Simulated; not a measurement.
## ZnSe (Stilleite, F-43m): gap on mesh against volume, fitted and tested on a withheld row

System: ZnSe (Stilleite, F-43m), 1 Zn and 1 Se in the cell. From the study “ZnSe (Stilleite, F-43m): zone-centre modes under pressure”.

Method: DFT LDA, scalar-relativistic, plane waves, PAW; PAW set soft_1. Settings shared by all rows: cutoff 420 eV. The PAW files were made for PBE; the program adapts parts of them to the functional of the run, but their partial waves stay those of PBE, an approximation that was not tested in this session. Only the zone centre was solved, so an instability at another wavevector cannot show here.

Each row is one cell with its response, relaxed at fixed volume as far as symmetry leaves anything free; energies are extrapolated to zero smearing, and E0 is that at rest; shape and atoms are relaxed in each cell where symmetry leaves them free.

Results; the value marked ? is withheld:

| volume (Å³/atom) | gap on mesh (eV) |
| --- | --- |
| 19.413 | 1.7013 |
| 19.845 | 1.6039 |
| 20.276 | 1.5098 |
| 20.707 | 1.4189 |
| 21.139 | 1.3313 |
| 21.355 | 1.2887 |
| 21.57 | 1.2468 |
| 22.002 | ? |
| 22.433 | 1.0865 |
| 22.864 | 1.0105 |

**Question.** Choose a law, fit it, and give the withheld gap on mesh (volume = 22.002 Å³/atom).

**Law.** While the same band edges bound the gap, it moves smoothly with the deformation; a parabola in u = ln(V/21.355) holds the slope and its change. In symbols, E_g = c0 + c1 u + c2 u², with gap on mesh in eV.

**Fit.** Least squares on 9 rows gives c0 = 1.28867, c1 = -4.1814 and c2 = 1.55776.

| volume (Å³/atom) | u | computed | fit | computed − fit |
| --- | --- | --- | --- | --- |
| 19.413 | -0.095343 | 1.7013 | 1.70150 | -0.00020 |
| 19.845 | -0.073334 | 1.6039 | 1.60369 | 0.00021 |
| 20.276 | -0.051848 | 1.5098 | 1.50965 | 0.00015 |
| 20.707 | -0.030814 | 1.4189 | 1.41900 | -0.00010 |
| 21.139 | -0.010166 | 1.3313 | 1.33134 | -0.00004 |
| 21.355 | 0 | 1.2887 | 1.28867 | 0.00003 |
| 21.57 | 0.010018 | 1.2468 | 1.24694 | -0.00014 |
| 22.433 | 0.049247 | 1.0865 | 1.08653 | -0.00003 |
| 22.864 | 0.068278 | 1.0105 | 1.01044 | 0.00006 |

The slope at u = 0 is -4.18 eV per unit of ln V, the volume deformation potential of the gap.

**Prediction.** At volume = 22.002 Å³/atom, u = 0.029847, so the law predicts 1.16525 eV. The computed value is 1.1652 eV, within one unit of its last digit of the prediction. The row lies between fitted rows, so this is an interpolation. The miss is of the size of the rounding of the printed values.

Wall times in the study that this comes from, which may hold more runs than are used here (LDA, ZnSe, 2 atoms, cutoff 420 eV), all on 4 threads of Intel Xeon at 2.70GHz, shared host:

| run | k-mesh | runs | wall time |
| --- | --- | --- | --- |
| cell relaxation | 8×8×8 | 1 | 7 s |
| cell relaxation | 12×12×12 | 1 | 4.6 s |
| DFPT phonons and Raman tensors | 12×12×12 | 1 | 4.9 min |
| SCF | 12×12×12 | 9 | 1.8 to 2.7 s each |
| DFPT phonons | 12×12×12 | 9 | 50 to 65 s each |

[Hosts, paths, dates, database ids (printed as entryN), source tags and the programs' standing remarks are cut or masked in the printed files.]
